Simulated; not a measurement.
## H_i (4-fold void) in MgS (F-43m), charge +1

One charge state (+1) of a hydrogen interstitial in MgS (F-43m), run in a cell of 54 host atoms with 1 H put in.

Program: an electronic-structure code. Level of theory: plane-wave PAW DFT, PBEsol; relaxation and single points of a defect supercell at fixed charge in a uniform background. Results are calculated unless marked as measured.

## Step 1: Set-up

The cell holds 55 atoms: 27 Mg, 27 S and 1 H. Cell: a = 11.989 Å, b = 11.989 Å, c = 11.989 Å, α = 60.0°, β = 60.0°, γ = 60.0°. It derives from MgS (space group F-43m). Nearest the centre at fractional (0.250, 0.250, 0.917): H55 at 0.00 Å, Mg25 at 2.45 Å, Mg19 at 2.45 Å, Mg7 at 2.45 Å, Mg29 at 2.45 Å, S20 at 2.83 Å, S8 at 2.83 Å, S2 at 2.83 Å. The cell carries charge +1.

As a file:

```xyz
55
Lattice="0.0000 8.4773 8.4773 8.4773 0.0000 8.4773 8.4773 8.4773 0.0000" Properties=species:S:1:pos:R:3 pbc="T T T"
Mg    0.0000    0.0000    0.0000
S     1.4129    1.4129    1.4129
Mg    2.8258    2.8258    0.0000
S     4.2386    4.2386    1.4129
Mg    5.6515    5.6515    0.0000
S     7.0644    7.0644    1.4129
Mg    2.8258    0.0000    2.8258
S     4.2386    1.4129    4.2386
Mg    5.6515    2.8258    2.8258
S     7.0644    4.2386    4.2386
Mg    8.4773    5.6515    2.8258
S     9.8902    7.0644    4.2386
Mg    5.6515    0.0000    5.6515
S     7.0644    1.4129    7.0644
Mg    8.4773    2.8258    5.6515
S     9.8902    4.2386    7.0644
Mg   11.3031    5.6515    5.6515
S    12.7159    7.0644    7.0644
Mg    0.0000    2.8258    2.8258
S     1.4129    4.2386    4.2386
Mg    2.8258    5.6515    2.8258
S     4.2386    7.0644    4.2386
Mg    5.6515    8.4773    2.8258
S     7.0644    9.8902    4.2386
Mg    2.8258    2.8258    5.6515
S     4.2386    4.2386    7.0644
Mg    5.6515    5.6515    5.6515
S     7.0644    7.0644    7.0644
Mg    8.4773    8.4773    5.6515
S     9.8902    9.8902    7.0644
Mg    5.6515    2.8258    8.4773
S     7.0644    4.2386    9.8902
Mg    8.4773    5.6515    8.4773
S     9.8902    7.0644    9.8902
Mg   11.3031    8.4773    8.4773
S    12.7159    9.8902    9.8902
Mg    0.0000    5.6515    5.6515
S     1.4129    7.0644    7.0644
Mg    2.8258    8.4773    5.6515
S     4.2386    9.8902    7.0644
Mg    5.6515   11.3031    5.6515
S     7.0644   12.7159    7.0644
Mg    2.8258    5.6515    8.4773
S     4.2386    7.0644    9.8902
Mg    5.6515    8.4773    8.4773
S     7.0644    9.8902    9.8902
Mg    8.4773   11.3031    8.4773
S     9.8902   12.7159    9.8902
Mg    5.6515    5.6515   11.3031
S     7.0644    7.0644   12.7159
Mg    8.4773    8.4773   11.3031
S     9.8902    9.8902   12.7159
Mg   11.3031   11.3031   11.3031
S    12.7159   12.7159   12.7159
H     9.8902    9.8902    4.2386
```

Screening for the image-charge correction: ε∞ = 4.14, ε0 = 6.69, from a response run on this crystal (DFPT, PBEsol) at that run's own cell.

The cell's shortest repeat is 12.0 Å.

## Step 2: Relaxation, PBEsol

Each atom starts 0.03 Å or so off its site in a random direction: a symmetric start keeps its symmetry, and would miss off-centre moves and Jahn–Teller distortions. Forces are taken at the zone centre alone. The cell holds 1 electron fewer than the neutral one, with a uniform background that keeps it neutral on the whole.

Contents of qp1.relax_smeared/input.yaml:

```yaml
crystal:
  lattice:
    - [0.0, 2.8257662, 2.8257662]
    - [2.8257662, 0.0, 2.8257662]
    - [2.8257662, 2.8257662, 0.0]
  atoms:
    - { symbol: Mg, position: [0.0, 0.0, 0.0] }
    - { symbol: S, position: [0.25, 0.25, 0.25] }
  supercell: [3, 3, 3]
  defects: [{ interstitial: { symbol: H, position: [0.25, 0.25, 0.916667] } }]
total_charge: 1
basis:
  ecutwfc: 420
  xc_grid: 2
hamiltonian:
  xc: pbesol
kpoints:
  mp_grid: { grid: [1, 1, 1] }
scf:
  occupations: { method: fermi_dirac, width: 0.01 }
  max_iter: 60
output:
  forces: true
  charged_corrections: { epsilon: 4.14, static_epsilon: 6.69 }
relax:
  f_tol: 0.01
  max_steps: 80
  random_displacement: { amplitude: 0.03, seed: 7 }
checkpoint:
  write: "../qp1.relax_smeared.run"
  compress: false
  write_wavefunctions: true
  write_every: 100000
```

Launch:

```
$ dft run input.yaml --threads 4 --pin off --max-ram 7536MiB --backend cpu --events-out ev --progress --plain --runs-dir out
```

Numbers of over 12 decimals in the logs are rounded to 6 here.

What it wrote:

```text
[... repeated set-up lines and file paths are left out, and long positions are rounded to six places ...]
Engine: dft, x86_64-unknown-linux-gnu
Pseudopotentials: kind: paw
Pseudopotential: Mg, paw, valence charge 10, recommended cutoff 420 eV (normal), Mg.paw
Pseudopotential: S, paw, valence charge 6, recommended cutoff 420 eV (normal), S.paw
Pseudopotential: H, paw, valence charge 1, recommended cutoff 420 eV (normal), H.paw
Functional definition: PBEsol
  exchange = pbesol_x
  correlation = pbesol_c
Crystal: 55 atoms, lattice volume = 1218.435 Å³
Basis set: ecut = 420 eV, 23589 PW (Γ), exchange–correlation on 162×162×162 points (8 copies of the dense FFT grid, shifted against one another)
Bands: 271, of which v1, the nominal top of the filled ones, is band 216 counted from 1 (215 counted from 0)
Symmetry: 1 space group operations
k-points: 1
Non-local potential: Mg, projectors of the file, l = 0: 3, l = 1: 2, l = 2: 1
Non-local potential: S, projectors of the file, l = 0: 2, l = 1: 2, l = 2: 2
Non-local potential: H, projectors of the file, l = 0: 2, l = 1: 1
PAW form: soft (Blöchl's): semilocal exchange-correlation on the pseudo side does not see the compensation charge
PAW frozen core: Mg, regenerated for the run's functional, and the local potential with it (the file was generated under x = pbe(κ = 0.804, μ = 0.219515), c = pbe(β = 0.066725))
PAW frozen core: S, regenerated for the run's functional, and the local potential with it (the file was generated under x = pbe(κ = 0.804, μ = 0.219515), c = pbe(β = 0.066725))
PAW one-centre angular grid: Mg, 110 points (default); XC on 64 Gauss nodes
PAW one-centre angular grid: S, 110 points (default); XC on 64 Gauss nodes
PAW one-centre angular grid: H, 110 points (default); XC on 64 Gauss nodes
Initial density: superposition of atomic densities (neutral atoms scaled as one to the charged cell's electrons: chi_scale 0, normalization atom), corrected by the library's trained network
Initial wavefunctions: pseudopotential atomic-orbital guess
Functional: x = pbesol(κ = 0.804, μ = 0.123457), c = pbesol(β = 0.046)
SCF iter   1: F=—  HF=-75609.336406 eV  |F-HF|=—  |Δ(HF+E_count)|=         —  Δρ=1.40e-2  dr2=6.52e0  ethr=1.77e-3  ⟨swp⟩=6.0  Hψ=1168  notcnv=0  defer=21
preconditioner: auto → Resta (q_TF=auto, 2.295 Å⁻¹)  ε∞=3.6  [insulator: Δε(μ)=1.684 eV  Ē_g=9.662 eV  σ=0.010 eV  W_gap=1.00  n_scr=258 (ndim 8)  ℏωp=15.6 eV  f_vac=0.019  D(μ)=0.00/eV (n_scr^D=0)  ε∞_Penn≈3.6]
SCF iter   2: F=—  HF=-75607.692838 eV  |F-HF|=—  |Δ(HF+E_count)|=    1.64e0  Δρ=4.85e-3  dr2=8.00e-1  ethr=1.51e-3  ⟨swp⟩=3.0  Hψ=402  notcnv=0  defer=47
SCF iter   3: F=—  HF=-75607.925759 eV  |F-HF|=—  |Δ(HF+E_count)|=   2.33e-1  Δρ=1.49e-2  dr2=7.32e0  ethr=1.85e-4  ⟨swp⟩=3.0  Hψ=405  notcnv=0  defer=48  recentre
SCF iter   4: F=—  HF=-75607.780532 eV  |F-HF|=—  |Δ(HF+E_count)|=   1.45e-1  Δρ=5.89e-3  dr2=1.28e0  ethr=1.85e-4  ⟨swp⟩=3.0  Hψ=407  notcnv=0  defer=47
SCF iter   5: F=—  HF=-75607.596438 eV  |F-HF|=—  |Δ(HF+E_count)|=   1.84e-1  Δρ=4.07e-3  dr2=6.49e-1  ethr=1.85e-4  ⟨swp⟩=3.0  Hψ=401  notcnv=0  defer=47
SCF iter   6: F=—  HF=-75607.527733 eV  |F-HF|=—  |Δ(HF+E_count)|=   6.87e-2  Δρ=3.37e-3  dr2=4.18e-1  ethr=1.50e-4  ⟨swp⟩=2.0  Hψ=225  notcnv=0  defer=47
SCF iter   7: F=—  HF=-75607.596496 eV  |F-HF|=—  |Δ(HF+E_count)|=   6.88e-2  Δρ=1.30e-2  dr2=6.03e0  ethr=9.68e-5  ⟨swp⟩=3.0  Hψ=404  notcnv=0  defer=48  recentre
SCF iter   8: F=—  HF=-75607.500481 eV  |F-HF|=—  |Δ(HF+E_count)|=   9.60e-2  Δρ=2.61e-3  dr2=2.46e-1  ethr=9.68e-5  ⟨swp⟩=2.0  Hψ=305  notcnv=0  defer=48
SCF iter   9: F=—  HF=-75607.490841 eV  |F-HF|=—  |Δ(HF+E_count)|=   9.64e-3  Δρ=5.33e-4  dr2=1.07e-2  ethr=5.70e-5  ⟨swp⟩=1.0  Hψ=312  notcnv=0  defer=48
SCF iter  10: F=—  HF=-75607.492154 eV  |F-HF|=—  |Δ(HF+E_count)|=   1.31e-3  Δρ=1.45e-3  dr2=7.36e-2  ethr=2.48e-6  ⟨swp⟩=1.0  Hψ=223  notcnv=0  defer=48
SCF iter  11: F=—  HF=-75607.491083 eV  |F-HF|=—  |Δ(HF+E_count)|=   1.07e-3  Δρ=1.04e-3  dr2=3.83e-2  ethr=2.48e-6  ⟨swp⟩=2.0  Hψ=224  notcnv=0  defer=48
SCF iter  12: F=—  HF=-75607.490609 eV  |F-HF|=—  |Δ(HF+E_count)|=   4.74e-4  Δρ=1.77e-4  dr2=1.11e-3  ethr=2.48e-6  ⟨swp⟩=1.0  Hψ=223  notcnv=0  defer=48
SCF iter  13: F=—  HF=-75607.491484 eV  |F-HF|=—  |Δ(HF+E_count)|=   8.75e-4  Δρ=3.02e-5  dr2=3.16e-5  ethr=2.58e-7  ⟨swp⟩=1.0  Hψ=223  notcnv=0  defer=48
SCF iter  14: F=-75607.491482 eV  HF=-75607.491483 eV  |F-HF|=1.21e-6  |Δ(HF+E_count)|=   5.77e-7  Δρ=6.69e-6  dr2=1.47e-6  ethr=5.79e-10  ⟨swp⟩=2.0  Hψ=686  notcnv=0
SCF 1 converged in 14 iterations: F = -75607.491482 eV  dr2 = 1.47e-6
  greatest PAW one-centre occupation: 1.000 electrons in one spin orbital (limit 2), on the Mg atom at site 22 (counted from 0), in its partial waves of l = 0
relax step   1: F+E_penalty+E_count = -75607.49148214 eV  Δ(F+E_penalty+E_count) = +0.000e0 eV  max|allowed force component| = 4.124e-1 eV/Å  Δτ_max = 0.0000 Å  (14 SCF iters, dr2 threshold 2.50e-6 eV, accepted)
[... the SCF cycles and remarks between the steps are left out from here to the last step ...]
relax step   2: F+E_penalty+E_count = -75607.76916475 eV  Δ(F+E_penalty+E_count) = -2.777e-1 eV  max|allowed force component| = 4.726e-1 eV/Å  Δτ_max = 0.1579 Å  (11 SCF iters, dr2 threshold 1.06e-5 eV, accepted)
relax step   3: F+E_penalty+E_count = -75608.00930437 eV  Δ(F+E_penalty+E_count) = -2.401e-1 eV  max|allowed force component| = 9.738e-1 eV/Å  Δτ_max = 0.1951 Å  (6 SCF iters, dr2 threshold 1.40e-5 eV, accepted)
relax step   4: F+E_penalty+E_count = -75608.33853276 eV  Δ(F+E_penalty+E_count) = -3.292e-1 eV  max|allowed force component| = 1.598e0 eV/Å  Δτ_max = 0.1952 Å  (5 SCF iters, dr2 threshold 1.00e-4 eV, accepted)
relax step   5: F+E_penalty+E_count = -75608.64578445 eV  Δ(F+E_penalty+E_count) = -3.073e-1 eV  max|allowed force component| = 1.989e0 eV/Å  Δτ_max = 0.2000 Å  (5 SCF iters, dr2 threshold 1.00e-4 eV, accepted)
relax step   6: F+E_penalty+E_count = -75609.02867380 eV  Δ(F+E_penalty+E_count) = -3.829e-1 eV  max|allowed force component| = 2.307e0 eV/Å  Δτ_max = 0.2000 Å  (4 SCF iters, dr2 threshold 1.00e-4 eV, accepted)
relax step   7: F+E_penalty+E_count = -75609.84404169 eV  Δ(F+E_penalty+E_count) = -8.154e-1 eV  max|allowed force component| = 2.110e0 eV/Å  Δτ_max = 0.1949 Å  (4 SCF iters, dr2 threshold 1.00e-4 eV, accepted)
relax step   8: F+E_penalty+E_count = -75609.97488199 eV  Δ(F+E_penalty+E_count) = -1.308e-1 eV  max|allowed force component| = 4.155e0 eV/Å  Δτ_max = 0.1973 Å  (4 SCF iters, dr2 threshold 1.00e-4 eV, accepted)
relax step   9: F+E_penalty+E_count = -75610.32930146 eV  Δ(F+E_penalty+E_count) = -3.544e-1 eV  max|allowed force component| = 3.944e-1 eV/Å  Δτ_max = 0.1934 Å  (5 SCF iters, dr2 threshold 1.00e-4 eV, accepted)
relax step  10: F+E_penalty+E_count = -75610.37241252 eV  Δ(F+E_penalty+E_count) = -4.311e-2 eV  max|allowed force component| = 4.120e-1 eV/Å  Δτ_max = 0.2000 Å  (5 SCF iters, dr2 threshold 9.72e-6 eV, accepted)
relax step  11: F+E_penalty+E_count = -75610.40400304 eV  Δ(F+E_penalty+E_count) = -3.159e-2 eV  max|allowed force component| = 3.649e-1 eV/Å  Δτ_max = 0.1950 Å  (5 SCF iters, dr2 threshold 1.06e-5 eV, accepted)
relax step  12: F+E_penalty+E_count = -75610.43712255 eV  Δ(F+E_penalty+E_count) = -3.312e-2 eV  max|allowed force component| = 1.848e-1 eV/Å  Δτ_max = 0.2000 Å  (4 SCF iters, dr2 threshold 1.00e-4 eV, accepted)
relax step  13: F+E_penalty+E_count = -75610.46153826 eV  Δ(F+E_penalty+E_count) = -2.442e-2 eV  max|allowed force component| = 4.276e-2 eV/Å  Δτ_max = 0.2000 Å  (5 SCF iters, dr2 threshold 8.75e-6 eV, accepted)
relax step  14: F+E_penalty+E_count = -75610.47204920 eV  Δ(F+E_penalty+E_count) = -1.051e-2 eV  max|allowed force component| = 2.462e-2 eV/Å  Δτ_max = 0.1913 Å  (7 SCF iters, dr2 threshold 1.14e-7 eV, accepted)
relax step  15: F+E_penalty+E_count = -75610.46905663 eV  Δ(F+E_penalty+E_count) = +2.993e-3 eV  max|allowed force component| = 2.180e-1 eV/Å  Δτ_max = 0.1951 Å  (6 SCF iters, rejected (line search))
relax step  16: F+E_penalty+E_count = -75610.47356261 eV  Δ(F+E_penalty+E_count) = -1.513e-3 eV  max|allowed force component| = 1.015e-2 eV/Å  Δτ_max = 0.0765 Å  (6 SCF iters, accepted)
relax step  17: F+E_penalty+E_count = -75610.47327432 eV  Δ(F+E_penalty+E_count) = +2.883e-4 eV  max|allowed force component| = 4.229e-2 eV/Å  Δτ_max = 0.0758 Å  (6 SCF iters, rejected (line search))
relax step  18: F+E_penalty+E_count = -75610.47378037 eV  Δ(F+E_penalty+E_count) = -2.178e-4 eV  max|allowed force component| = 2.026e-3 eV/Å  Δτ_max = 0.0293 Å  (5 SCF iters, accepted)
SCF iter   1: F=—  HF=-75610.473126 eV  |F-HF|=—  |Δ(HF+E_count)|=         —  Δρ=2.41e-4  dr2=3.26e-4  ethr=8.17e-7  ⟨swp⟩=6.0  Hψ=761  notcnv=0  defer=45
SCF iter   2: F=—  HF=-75610.473127 eV  |F-HF|=—  |Δ(HF+E_count)|=   8.76e-7  Δρ=1.29e-4  dr2=9.58e-5  ethr=7.56e-8  ⟨swp⟩=2.0  Hψ=418  notcnv=0  defer=45
SCF iter   3: F=—  HF=-75610.473807 eV  |F-HF|=—  |Δ(HF+E_count)|=   6.80e-4  Δρ=9.33e-6  dr2=1.56e-6  ethr=2.22e-8  ⟨swp⟩=2.0  Hψ=393  notcnv=0  defer=45
SCF iter   4: F=—  HF=-75610.473808 eV  |F-HF|=—  |Δ(HF+E_count)|=   2.73e-7  Δρ=3.48e-6  dr2=2.26e-7  ethr=3.62e-10  ⟨swp⟩=3.0  Hψ=414  notcnv=0  defer=45
SCF iter   5: F=-75610.473808 eV  HF=-75610.473808 eV  |F-HF|=2.65e-9  |Δ(HF+E_count)|=   5.79e-8  Δρ=7.18e-7  dr2=1.09e-8  ethr=2.31e-11  ⟨swp⟩=5.0  Hψ=800  notcnv=0
SCF 19 converged in 5 iterations: F = -75610.473808 eV  dr2 = 1.09e-8
relax step  19: F+E_penalty+E_count = -75610.47380756 eV  Δ(F+E_penalty+E_count) = -2.719e-5 eV  max|allowed force component| = 4.227e-3 eV/Å  Δτ_max = 0.0189 Å  (5 SCF iters, accepted)
NSCF: frozen V_eff on 1 k-points
the band table was solved once a step of the walk had ended and its energy, with any forces and stress, was formed, with the checks that follow a solve (1100 applications of the Hamiltonian). They found nothing against the state; [...]
SCF converged after 5 iterations
Free energy (F): -75610.473808 eV
Harris-Foulkes:  -75610.473808 eV  (|F-HF|=2.65e-9)
Internal energy: -75610.473808 eV  (E = F + TS)
E sigma→0 (E₀):  -75610.473808 eV
Fermi energy:    4.813097 eV
--- Per-component energies (eV) ---
  E_band       = -9935.034989
  E_kinetic    = 4982.570589
  E_local      = -50881.415583  (includes V_loc(G=0)·N_el)
  E_nonlocal   = 3358.407669
  E_hartree    = 18428.045540
  E_xc         = -3395.240909
  E_vxc        = -3396.756505  (∫ρ·V_xc dr)
  E_paw        = -23366.184047  (= ΣΔE_a)
  E_vpaw       = -853.931056  (= ΣTr[D̂ρ^β])
  E_aug_tail   = -0.001154  (compensation charges beyond the density's cutoff)
  E_ewald      = -24739.917826
  E_core_change = 3.261912  (= ΣΔE_core)
  E_smearing   = -0.000000  (= −TS)
  E_closure    = -0.000000  (closes the sum)
  E_deformation_potential = 10.557443  (in the stress; not in F)
  Σ components = -75610.473808   (vs F -75610.473808, Δ=0.00e0)
--- Forces (eV/Å), atoms counted from 1 ---
  atom   1  Mg     0.00011588     0.00019582     0.00079821
  atom   2  S     -0.00000001    -0.00031741    -0.00000073
  [... 4 atoms left out ...]
  atom   7  Mg    -0.00066461     0.00011622    -0.00002007
  atom   8  S      0.00115008     0.00034989     0.00058280
  [... 10 atoms left out ...]
  atom  19  Mg    -0.00110061    -0.00125651     0.00082110
  atom  20  S      0.00023516     0.00056523    -0.00044479
  [... 3 atoms left out ...]
  atom  24  S      0.00366865    -0.00371965    -0.00385278
  atom  25  Mg    -0.00110168    -0.00016435    -0.00029440
  [... 3 atoms left out ...]
  atom  29  Mg    -0.00101396     0.00121301    -0.00062524
  atom  30  S      0.00037146    -0.00020214     0.00033965
  [... 24 atoms left out ...]
  atom  55  H     -0.00379939     0.00422736     0.00369134
  max |Σ_I F_I| component: 2.20e-5 eV/Å
--- Charged-cell corrections in eV (Makov–Payne, q = +1.000 e, ε = 6.690) ---
  F (periodic)     = -75610.473808  (uncorrected; the corrections below are reported, never added to it)
  E_corr1          = +0.291028  (monopole, q²α_M/2εL)
  F Makov-Payne    = -75610.182780  (F + E_corr1; no measured alignment; for a localised charge, not one spread in a band: unchecked)
  no potential alignment in this run, which stands beside a crystal: run the host's input off dft write-host-input, and read the two finished runs by dft place-levels (neither reads a slab, a wire or a sheet, whose cell leaves a vacuum)
--- Band table (eV) ---
  k-point 0: bands = ["-70.8905", "-70.4426", "-70.4422", "-70.4418", [... 263 left out ...] "10.9466", "10.9802", "10.9803", "10.9894"]
--- Relaxed structure (19 steps of the walk, 17 accepted, 0 SCFs on fresh bases) ---
  F+E_penalty+E_count = -75610.47380756 eV   max|allowed force component| = 4.227e-3 eV/Å
  atoms:
    - { symbol: Mg, position: [-0.001135, -8.795925053828584e-5, 0.003594] }
    - { symbol: S, position: [0.082374, 0.086305, 0.084587] }
    [... 4 atoms left out ...]
    - { symbol: Mg, position: [-0.001147, 0.337198, 0.003602] }
    - { symbol: S, position: [0.083696, 0.418929, 0.085333] }
    [... 10 atoms left out ...]
    - { symbol: Mg, position: [0.329443, -0.005717, 0.021587] }
    - { symbol: S, position: [0.417708, 0.086288, 0.086224] }
    [... 3 atoms left out ...]
    - { symbol: S, position: [0.380692, 0.097510, 0.763866] }
    - { symbol: Mg, position: [0.332585, 0.336546, 0.002932] }
    [... 3 atoms left out ...]
    - { symbol: Mg, position: [0.329458, 0.355232, 0.660640] }
    - { symbol: S, position: [0.417712, 0.419848, 0.752672] }
    [... 24 atoms left out ...]
    - { symbol: H, position: [0.240791, 0.144185, 0.810344] }
```

The job ended after 68 s (4 threads of Intel Xeon Platinum 8488C (Sapphire Rapids), shared host; peak memory 1.4 GiB).

The steps of the relaxation:

```
step  energy less that of the first step (eV)  largest force component (eV/Å)
   1                                   0.0000                          0.4124
   2                                  -0.2777                          0.4726
   3                                  -0.5178                          0.9738
   4                                  -0.8471                          1.5980
   5                                  -1.1543                          1.9891
   6                                  -1.5372                          2.3072
   7                                  -2.3526                          2.1099
   8                                  -2.4834                          4.1554
   9                                  -2.8378                          0.3944
  10                                  -2.8809                          0.4120
  11                                  -2.9125                          0.3649
  12                                  -2.9456                          0.1848
  13                                  -2.9701                          0.0428
  14                                  -2.9806                          0.0246
  15                                  -2.9776                          0.2180
  16                                  -2.9821                          0.0102
  17                                  -2.9818                          0.0423
  18                                  -2.9823                          0.0020
  19                                  -2.9823                          0.0042
```

Relaxation steps 15, 17 were tried and not accepted.

The atoms that moved most (Å, from the sites as typed, ahead of the random displacement, the mean shift of all atoms taken out):

```
atom      dx      dy      dz  length
 H55  -1.801  -0.976  -0.974   2.268
Mg41  -0.225   0.277   0.276   0.451
 S24   0.235  -0.184  -0.184   0.350
Mg29   0.132  -0.080   0.154   0.218
Mg19   0.132   0.154  -0.080   0.218
Mg23  -0.103  -0.080  -0.080   0.153
 S42   0.069   0.026   0.026   0.079
Mg45   0.046   0.008   0.053   0.071
```

The largest force component ends at 0.0042 eV/Å, within the tolerance of 0.01 eV/Å. The energy fell by 2.98 eV, counted from the randomly displaced start.

Neighbours of H55 at the end:

```
atom  distance (Å)
 S24         1.369
Mg23         2.644
Mg29         2.645
Mg19         2.646
  S6         2.770
 S12         2.771
  S2         2.773
Mg11         3.324
 Mg1         3.326
 Mg7         3.326
```

Among the atoms that came to bonding distance: S24–H55 1.37 Å (from 2.83).

(Part 1 of 2 ends here.)

[Logs are printed without paths, hosts, clocks, repeated set-up lines and the standing remarks that a program may print on its own settings, such as how far it seeks lower states.]

[Hosts, paths, dates, database ids (printed as entryN), source tags and the programs' standing remarks are cut or masked in the printed files.]

[A defect's name tells the site on which it was built; relaxed atoms can leave that site.]

[For some hosts the program warned that the k-mesh of the response run may be too coarse for force constants and the static dielectric constant; such warnings are not shown here.]
